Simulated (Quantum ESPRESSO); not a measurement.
# Grüneisen parameters and expansion of Be2C (Fm-3m), part 5 of 8

Aim: how the vibrations of Be2C shift with volume, and the expansion that follows.

Experimental results on record:
- heat capacity C_P per formula unit 43.3 J/mol/K near room temperature (given in “High-Throughput Prediction of Finite-Temperature Properties using the Quasi-Harmonic Approximation”, 2016, arXiv:1603.06924)

Quantum ESPRESSO 7.5; DFT PBE, scalar-relativistic, plane waves, SSSP efficiency pseudopotentials.

So far. Step 4 (Ground state at this cell): On a basis chosen for the relaxed cell the pressure is 0 GPa, small enough for phonons. Step 5 (Zone-centre response): The Born charges sum to zero within 7.1e-4 e; the rest is removed before use. Acoustic frequencies in this log differ from zero by the error of the sum rule, which ph.x does not impose.

The database entry behind the starting cell differs from later determinations by our own check (0.1 to 0.3 % short, probably kX units), so it need not match the best structure at ambient conditions.

**6. Forces on a displaced cell**

One atom (for the harmonic constants) or a pair of atoms (for the cubic ones) is moved by a few hundredths of an ångström; the forces on all atoms give a column of force constants. The threshold is tight because the forces are small.

System of this step: Be2C. It takes space group Imm2 (No. 44, orthorhombic). The conventional cell has a = 6.127 Å, b = 8.664 Å, c = 6.127 Å, α = 90.00°, β = 90.00°, γ = 90.00°. Nearest to Be lie 4 C at 1.86 to 1.88 Å. Be has 4 C at 1.88 to 1.89 Å nearest. Be has 4 C at 1.88 Å nearest. Nearest to Be lie 4 C at 1.88 Å. Nearest to Be lie 4 C at 1.88 Å. Farther neighbours are not listed.

Input file disp-00002.in:

```
&CONTROL
  calculation = 'scf'
  prefix      = 'x'
  outdir      = './tmp'
  pseudo_dir  = './pseudo'
  tprnfor     = .true.
  disk_io     = 'none'
/
&SYSTEM
  ibrav       = 0
  nat         = 24
  ntyp        = 2
  ecutwfc     = 60.0
  ecutrho     = 480.0
  occupations = 'fixed'
  nbnd        = 50
/
&ELECTRONS
  conv_thr         = 1.0d-11
  mixing_beta      = 0.7
  electron_maxstep = 100
/
ATOMIC_SPECIES
 Be      9.0122  Be.upf
 C      12.0110  C.upf
CELL_PARAMETERS angstrom
     0.000000000    4.332176314    4.332176314
     4.332176314    0.000000000    4.332176314
     4.332176314    4.332176314    0.000000000
ATOMIC_POSITIONS crystal
 Be     0.125000000   0.125000000   0.125000000
 Be     0.625000000   0.125000000   0.125000000
 Be     0.125000000   0.625000000   0.125000000
 Be     0.625000000   0.625000000   0.125000000
 Be     0.125000000   0.125000000   0.625000000
 Be     0.625000000   0.125000000   0.625000000
 Be     0.125000000   0.625000000   0.625000000
 Be     0.625000000   0.625000000   0.625000000
 Be     0.375000000   0.375000000   0.375000000
 Be     0.875000000   0.375000000   0.375000000
 Be     0.375000000   0.875000000   0.375000000
 Be     0.875000000   0.875000000   0.375000000
 Be     0.375000000   0.375000000   0.875000000
 Be     0.875000000   0.375000000   0.875000000
 Be     0.375000000   0.875000000   0.875000000
 Be     0.875000000   0.875000000   0.875000000
 C      0.003264441   0.000000000   0.000000000
 C      0.500000000   0.000000000   0.000000000
 C      0.000000000   0.500000000   0.000000000
 C      0.500000000   0.500000000   0.000000000
 C      0.000000000   0.000000000   0.500000000
 C      0.500000000   0.000000000   0.500000000
 C      0.000000000   0.500000000   0.500000000
 C      0.500000000   0.500000000   0.500000000
K_POINTS automatic
 4 4 4 0 0 0
```

The run is started by

```console
$ OMP_NUM_THREADS=1 mpirun -n 4 pw.x -nk 4 -in disp-00002.in > disp-00002.out
```

The program printed:

```text
[banner, memory and clock lines left out]
Program PWSCF v.7.5

     file C.upf: wavefunction(s)  2S 2P renormalized
     Message from routine setup:
     using ibrav=0 with symmetry is DISCOURAGED, use correct ibrav instead

     G-vector sticks info

     bravais-lattice index     =            0
     lattice parameter (alat)  =      11.5776  a.u.
     unit-cell volume          =    1097.3495 (a.u.)^3
     number of atoms/cell      =           24
     number of atomic types    =            2
     number of electrons       =        96.00
     number of Kohn-Sham states=           50
     kinetic-energy cutoff     =      60.0000  Ry
     charge density cutoff     =     480.0000  Ry
     scf convergence threshold =      1.0E-11
     mixing beta               =       0.7000
     number of iterations used =            8  plain     mixing
     Exchange-correlation= SLA  PW   PBX  PBC
                           (   1   4   3   4   0   0   0)

     celldm(1)=  11.577639  celldm(2)=   0.000000  celldm(3)=   0.000000
     celldm(4)=   0.000000  celldm(5)=   0.000000  celldm(6)=   0.000000

     crystal axes: (cart. coord. in units of alat)
               a(1) = (   0.000000   0.707107   0.707107 )
               a(2) = (   0.707107   0.000000   0.707107 )
               a(3) = (   0.707107   0.707107   0.000000 )

     reciprocal axes: (cart. coord. in units 2 pi/alat)
               b(1) = ( -0.707107  0.707107  0.707107 )
               b(2) = (  0.707107 -0.707107  0.707107 )
               b(3) = (  0.707107  0.707107 -0.707107 )

     PseudoPot. # 1 for Be read from file:
     ./pseudo/Be.upf
     Pseudo is Ultrasoft, Zval =  4.0
     Using radial grid of  769 points,  6 beta functions with:
                l(1) =   0
                l(2) =   0
                l(3) =   0
                l(4) =   1
                l(5) =   1
                l(6) =   2
     Q(r) pseudized with 10 coefficients,  rinner =    1.000   1.000   1.000
                                                       1.000   1.000

     PseudoPot. # 2 for C  read from file:
     ./pseudo/C.upf
     Pseudo is Projector augmented-wave + core cor, Zval =  4.0
     Shape of augmentation charge: PSQ
     Using radial grid of 1073 points,  4 beta functions with:
                l(1) =   0
                l(2) =   0
                l(3) =   1
                l(4) =   1
     Q(r) pseudized with 0 coefficients

     atomic species   valence    mass     pseudopotential
     Be                4.00     9.01220     Be( 1.00)
     C                 4.00    12.01100     C ( 1.00)

      4 Sym. Ops. (no inversion) found

   Cartesian axes

     site n.     atom                  positions (alat units)
         1        Be     tau(   1) = (   0.1767767   0.1767767   0.1767767  )
         2        Be     tau(   2) = (   0.1767767   0.5303301   0.5303301  )
         3        Be     tau(   3) = (   0.5303301   0.1767767   0.5303301  )
         4        Be     tau(   4) = (   0.5303301   0.5303301   0.8838835  )
         5        Be     tau(   5) = (   0.5303301   0.5303301   0.1767767  )
         6        Be     tau(   6) = (   0.5303301   0.8838835   0.5303301  )
         7        Be     tau(   7) = (   0.8838835   0.5303301   0.5303301  )
         8        Be     tau(   8) = (   0.8838835   0.8838835   0.8838835  )
         9        Be     tau(   9) = (   0.5303301   0.5303301   0.5303301  )
        10        Be     tau(  10) = (   0.5303301   0.8838835   0.8838835  )
        11        Be     tau(  11) = (   0.8838835   0.5303301   0.8838835  )
        12        Be     tau(  12) = (   0.8838835   0.8838835   1.2374369  )
        13        Be     tau(  13) = (   0.8838835   0.8838835   0.5303301  )
        14        Be     tau(  14) = (   0.8838835   1.2374369   0.8838835  )
        15        Be     tau(  15) = (   1.2374369   0.8838835   0.8838835  )
        16        Be     tau(  16) = (   1.2374369   1.2374369   1.2374369  )
        17        C      tau(  17) = (   0.0000000   0.0023083   0.0023083  )
        18        C      tau(  18) = (   0.0000000   0.3535534   0.3535534  )
        19        C      tau(  19) = (   0.3535534   0.0000000   0.3535534  )
        20        C      tau(  20) = (   0.3535534   0.3535534   0.7071068  )
        21        C      tau(  21) = (   0.3535534   0.3535534   0.0000000  )
        22        C      tau(  22) = (   0.3535534   0.7071068   0.3535534  )
        23        C      tau(  23) = (   0.7071068   0.3535534   0.3535534  )
        24        C      tau(  24) = (   0.7071068   0.7071068   0.7071068  )

     number of k points=    18
                       cart. coord. in units 2pi/alat
        k(    1) = (   0.0000000   0.0000000   0.0000000), wk =   0.0312500
        k(    2) = (   0.1767767   0.1767767  -0.1767767), wk =   0.1250000
        k(    3) = (  -0.3535534  -0.3535534   0.3535534), wk =   0.0625000
        k(    4) = (   0.3535534   0.0000000   0.0000000), wk =   0.0625000
        k(    5) = (  -0.1767767  -0.5303301   0.5303301), wk =   0.1250000
        k(    6) = (   0.0000000  -0.3535534   0.3535534), wk =   0.0625000
        k(    7) = (  -0.7071068   0.0000000   0.0000000), wk =   0.0312500
        k(    8) = (  -0.7071068   0.3535534   0.0000000), wk =   0.1250000
        k(    9) = (   0.1767767   0.1767767   0.1767767), wk =   0.1250000
        k(   10) = (  -0.3535534  -0.3535534  -0.3535534), wk =   0.0625000
        k(   11) = (   0.0000000   0.3535534  -0.0000000), wk =   0.1250000
        k(   12) = (  -0.5303301  -0.1767767  -0.5303301), wk =   0.2500000
        k(   13) = (   0.5303301   0.1767767  -0.5303301), wk =   0.2500000
        k(   14) = (   0.1767767   0.5303301   0.5303301), wk =   0.1250000
        k(   15) = (  -0.3535534  -0.0000000  -0.3535534), wk =   0.2500000
        k(   16) = (  -0.0000000   0.3535534   0.3535534), wk =   0.0625000
        k(   17) = (  -0.0000000  -0.7071068   0.0000000), wk =   0.0625000
        k(   18) = (   0.3535534  -0.7071068   0.0000000), wk =   0.0625000

     Dense  grid:   195017 G-vectors     FFT dimensions: (  81,  81,  81)

     Smooth grid:    69041 G-vectors     FFT dimensions: (  60,  60,  60)

     Check: negative core charge=   -0.000002

     Initial potential from superposition of free atoms

     starting charge      95.9972, renormalised to      96.0000
     Starting wfcs are  112 randomized atomic wfcs
     Checking if some PAW data can be deallocated...

     per-process dynamical memory:   198.7 Mb

     Self-consistent Calculation

     iteration #  1     ecut=    60.00 Ry     beta= 0.70
     Davidson diagonalization with overlap
[...]
estimated scf accuracy    <       0.00000043 Ry

     iteration #  9     ecut=    60.00 Ry     beta= 0.70
     Davidson diagonalization with overlap
     ethr =  4.50E-10,  avg # of iterations =  3.9

     total energy              =    -599.90527757 Ry
     estimated scf accuracy    <       0.00000039 Ry

     iteration # 10     ecut=    60.00 Ry     beta= 0.70
     Davidson diagonalization with overlap
     ethr =  4.10E-10,  avg # of iterations =  1.6

     total energy              =    -599.90527752 Ry
     estimated scf accuracy    <       0.00000017 Ry

     iteration # 11     ecut=    60.00 Ry     beta= 0.70
     Davidson diagonalization with overlap
     ethr =  1.76E-10,  avg # of iterations =  2.1

     total energy              =    -599.90527755 Ry
     estimated scf accuracy    <          4.2E-09 Ry

     iteration # 12     ecut=    60.00 Ry     beta= 0.70
     Davidson diagonalization with overlap
     ethr =  4.38E-12,  avg # of iterations =  5.1

     total energy              =    -599.90527755 Ry
     estimated scf accuracy    <          1.9E-09 Ry

     iteration # 13     ecut=    60.00 Ry     beta= 0.70
     Davidson diagonalization with overlap
     ethr =  2.03E-12,  avg # of iterations =  2.0

     total energy              =    -599.90527755 Ry
     estimated scf accuracy    <          3.0E-10 Ry

     iteration # 14     ecut=    60.00 Ry     beta= 0.70
     Davidson diagonalization with overlap
     ethr =  3.08E-13,  avg # of iterations =  2.8

     total energy              =    -599.90527755 Ry
     estimated scf accuracy    <          1.0E-11 Ry

     iteration # 15     ecut=    60.00 Ry     beta= 0.70
     Davidson diagonalization with overlap
     ethr =  1.00E-13,  avg # of iterations =  2.0

     End of self-consistent calculation

          k = 0.0000 0.0000 0.0000 (  8609 PWs)   bands (ev):

   -89.4103 -89.4030 -89.3929 -89.3867 -89.3847 -89.3836 -89.3808 -89.3808
   -89.3807 -89.3807 -89.3777 -89.3766 -89.3746 -89.3688 -89.3577 -89.3507
    -4.9783  -2.1248  -2.1246  -2.1246  -2.1245  -1.3785  -1.3784  -1.3782
     1.3308   1.3308   1.3308   1.3311   3.2780   3.2780   3.2781   5.3198
     5.3200   5.3200   5.3201   5.3202   5.3203   8.2106   8.2108   8.2111
     8.2111   8.2111   8.2111   8.2114   8.2114  10.0352  10.0352  10.0352
    11.2002  11.2005

          k = 0.1768 0.1768-0.1768 (  8627 PWs)   bands (ev):

   -89.4099 -89.4033 -89.3927 -89.3862 -89.3861 -89.3837 -89.3830 -89.3825
   -89.3790 -89.3784 -89.3777 -89.3753 -89.3751 -89.3690 -89.3574 -89.3510
    -4.7302  -2.9063  -2.0802  -2.0755  -2.0709  -1.5714  -1.5661  -1.5607
     1.7233   1.7282   1.7332   2.6275   3.6194   3.6253   3.6313   4.7332
     4.7413   4.7495   5.6106   5.6109   5.6111   7.3169   7.3258   7.3344
     7.5583   7.5585   7.5589   8.1623   8.3786   8.3787   9.5943   9.5944
    12.2127  12.2164

          k =-0.3536-0.3536 0.3536 (  8646 PWs)   bands (ev):

   -89.4094 -89.4036 -89.3924 -89.3874 -89.3850 -89.3850 -89.3837 -89.3829
   -89.3785 -89.3776 -89.3764 -89.3764 -89.3741 -89.3693 -89.3571 -89.3514
    -4.0033  -4.0033  -1.8970  -1.8848  -1.8842  -1.8841  -1.8836  -1.8712
     2.7628   2.7707   2.7741   2.7742   2.7775   2.7854   5.2161   5.2162
[...]
13.7535  13.7582

          k = 0.3536 0.0000 0.0000 (  8620 PWs)   bands (ev):

[...]
11.9332  12.9838

          k =-0.1768-0.5303 0.5303 (  8605 PWs)   bands (ev):

[...]
13.5102  14.3778

          k = 0.0000-0.3536 0.3536 (  8574 PWs)   bands (ev):

[...]
13.3388  13.5855

          k =-0.7071 0.0000 0.0000 (  8616 PWs)   bands (ev):

[...]
14.1591  14.1599

          k =-0.7071 0.3536 0.0000 (  8652 PWs)   bands (ev):

[...]
15.2706  15.2843

          k = 0.1768 0.1768 0.1768 (  8627 PWs)   bands (ev):

[...]
12.2124  12.2153

          k =-0.3536-0.3536-0.3536 (  8646 PWs)   bands (ev):

[...]
13.7584  13.7668

          k = 0.0000 0.3536-0.0000 (  8620 PWs)   bands (ev):

[...]
11.9334  12.9839

          k =-0.5303-0.1768-0.5303 (  8605 PWs)   bands (ev):

[...]
13.5107  14.3780

          k = 0.5303 0.1768-0.5303 (  8605 PWs)   bands (ev):

[...]
13.5106  14.3779

          k = 0.1768 0.5303 0.5303 (  8605 PWs)   bands (ev):

[...]
13.5107  14.3788

          k =-0.3536-0.0000-0.3536 (  8574 PWs)   bands (ev):

[...]
13.3390  13.5897

          k =-0.0000 0.3536 0.3536 (  8574 PWs)   bands (ev):

[...]
13.3393  13.5937

          k =-0.0000-0.7071 0.0000 (  8616 PWs)   bands (ev):

[...]
4.1494   4.1497   5.2681   5.2774   5.2784   5.2879   6.8870   6.8879
     6.9280   6.9290   6.9427   6.9434   7.9419   7.9503   7.9506   7.9594
    14.1582  14.1614

          k = 0.3536-0.7071 0.0000 (  8652 PWs)   bands (ev):

   -89.4094 -89.4036 -89.3905 -89.3896 -89.3873 -89.3848 -89.3819 -89.3815
   -89.3798 -89.3794 -89.3766 -89.3743 -89.3720 -89.3711 -89.3572 -89.3514
    -3.3963  -3.3878  -3.3872  -3.3787  -1.5176  -1.5138  -1.5136  -1.5097
     2.9351   2.9371   2.9414   2.9432   4.4383   4.4460   4.4462   4.4537
     5.0663   5.0700   5.0788   5.0824   6.1293   6.1313   6.1383   6.1398
     6.3426   6.3550   6.3559   6.3683   8.1028   8.1030   8.1057   8.1057
    15.2676  15.2836

     highest occupied, lowest unoccupied level (ev):    10.0352   11.2002

!    total energy              =    -599.90527755 Ry
     estimated scf accuracy    <          3.7E-12 Ry

     The total energy is the sum of the following terms:
     one-electron contribution =    -215.13099823 Ry
     hartree contribution      =      83.52811668 Ry
     xc contribution           =    -119.73401551 Ry
     ewald contribution        =    -299.28486015 Ry
     one-center paw contrib.   =     -49.28352035 Ry

     convergence has been achieved in  15 iterations

     Forces acting on atoms (cartesian axes, Ry/au):

     atom    1 type  1   force =     0.00046835    0.00104102    0.00104102
     atom    2 type  1   force =    -0.00031990    0.00088817    0.00088817
     atom    3 type  1   force =     0.00001414    0.00056271    0.00058078
     atom    4 type  1   force =    -0.00000156   -0.00004310   -0.00003052
     atom    5 type  1   force =     0.00001414    0.00058078    0.00056271
     atom    6 type  1   force =    -0.00000156   -0.00003052   -0.00004310
     atom    7 type  1   force =    -0.00000967   -0.00002684   -0.00002684
     atom    8 type  1   force =     0.00001756   -0.00001958   -0.00001958
     atom    9 type  1   force =     0.00000967   -0.00002684   -0.00002684
     atom   10 type  1   force =    -0.00001756   -0.00001958   -0.00001958
     atom   11 type  1   force =     0.00000156   -0.00004310   -0.00003052
     atom   12 type  1   force =    -0.00001414    0.00056271    0.00058078
     atom   13 type  1   force =     0.00000156   -0.00003052   -0.00004310
     atom   14 type  1   force =    -0.00001414    0.00058078    0.00056271
     atom   15 type  1   force =    -0.00046835    0.00104102    0.00104102
     atom   16 type  1   force =     0.00031990    0.00088817    0.00088817
     atom   17 type  2   force =    -0.00000000   -0.00984985   -0.00984985
     atom   18 type  2   force =    -0.00000000    0.00228763    0.00228763
     atom   19 type  2   force =     0.00121995   -0.00019522    0.00106741
     atom   20 type  2   force =    -0.00121995    0.00106741   -0.00019522
     atom   21 type  2   force =     0.00121995    0.00106741   -0.00019522
     atom   22 type  2   force =    -0.00121995   -0.00019522    0.00106741
     atom   23 type  2   force =     0.00000000   -0.00015252   -0.00015252
     atom   24 type  2   force =    -0.00000000    0.00006506    0.00006506

     Total force =     0.015033     Total SCF correction =     0.000000
     Message from routine punch:
     Nothing written, as per user request (disk_io='none')
```

It took 2 min on 4 MPI ranks of Arm Neoverse V1, shared host; 8.1 min of CPU time.

Force by atom:

```tsv
atom	x (eV/Å)	y (eV/Å)	z (eV/Å)	size
Be1	0.012	0.027	0.027	0.040
Be2	-0.008	0.023	0.023	0.033
Be3	0.000	0.014	0.015	0.021
Be4	0.000	-0.001	-0.001	0.001
Be5	0.000	0.015	0.014	0.021
Be6	0.000	-0.001	-0.001	0.001
Be7	0.000	-0.001	-0.001	0.001
Be8	0.000	-0.001	-0.001	0.001
Be9	0.000	-0.001	-0.001	0.001
Be10	0.000	-0.001	-0.001	0.001
Be11	0.000	-0.001	-0.001	0.001
Be12	0.000	0.014	0.015	0.021
Be13	0.000	-0.001	-0.001	0.001
Be14	0.000	0.015	0.014	0.021
Be15	-0.012	0.027	0.027	0.040
Be16	0.008	0.023	0.023	0.033
C17	0.000	-0.253	-0.253	0.358
C18	0.000	0.059	0.059	0.083
C19	0.031	-0.005	0.027	0.042
C20	-0.031	0.027	-0.005	0.042
C21	0.031	0.027	-0.005	0.042
C22	-0.031	-0.005	0.027	0.042
C23	0.000	-0.004	-0.004	0.006
C24	0.000	0.002	0.002	0.002
```

At this level the gap is 1.17 eV on the k-mesh of the self-consistent run, which can miss the band edges.

**7. A displaced supercell**

One atom (for the harmonic constants) or a pair of atoms (for the cubic ones) is moved by a few hundredths of an ångström; the forces on all atoms give a column of force constants. The threshold is tight because the forces are small.

disp-00001.in, as its differences from disp-00002.in of step 6:

```diff
@@ -30,3 +30,3 @@
 ATOMIC_POSITIONS crystal
- Be     0.125000000   0.125000000   0.125000000
+ Be     0.128264441   0.125000000   0.125000000
  Be     0.625000000   0.125000000   0.125000000
@@ -46,3 +46,3 @@
  Be     0.875000000   0.875000000   0.875000000
- C      0.003264441   0.000000000   0.000000000
+ C      0.000000000   0.000000000   0.000000000
  C      0.500000000   0.000000000   0.000000000
```

The run is started by

```console
$ OMP_NUM_THREADS=1 mpirun -n 4 pw.x -nk 4 -in disp-00001.in > disp-00001.out
```

The program printed:

```text
[banner, memory and clock lines left out]
Program PWSCF v.7.5

     file C.upf: wavefunction(s)  2S 2P renormalized
     Message from routine setup:
     using ibrav=0 with symmetry is DISCOURAGED, use correct ibrav instead

     G-vector sticks info

     bravais-lattice index     =            0
     lattice parameter (alat)  =      11.5776  a.u.
     unit-cell volume          =    1097.3495 (a.u.)^3
     number of atoms/cell      =           24
     number of atomic types    =            2
[...]
atom    1 type  1   force =     0.00017723   -0.00711020   -0.00711020
     atom    2 type  1   force =    -0.00000513    0.00106047    0.00106047
     atom    3 type  1   force =     0.00055887   -0.00046845    0.00050074
[...]
atom   23 type  2   force =    -0.00001295   -0.00002364   -0.00002364
     atom   24 type  2   force =     0.00001430   -0.00002423   -0.00002423

     Total force =     0.011494     Total SCF correction =     0.000000
     Message from routine punch:
     Nothing written, as per user request (disk_io='none')
[key lines of the parts left out:]
!    total energy              =    -599.90535071 Ry
convergence has been achieved in  15 iterations
```

Elapsed: 2.6 min, on 4 MPI ranks.

(Part 5 of 8 ends here.)

[Logs are printed without paths, hosts, clocks, repeated set-up lines and the standing remarks that a program may print on its own settings, such as how far it seeks lower states.]

[Hosts, paths, dates, database ids (printed as entryN), source tags and the programs' standing remarks are cut or masked in the printed files.]

[A step with changed settings may run another functional than the one named; its input shows which.]

[Of the runs on displaced cells, only some may be shown.]
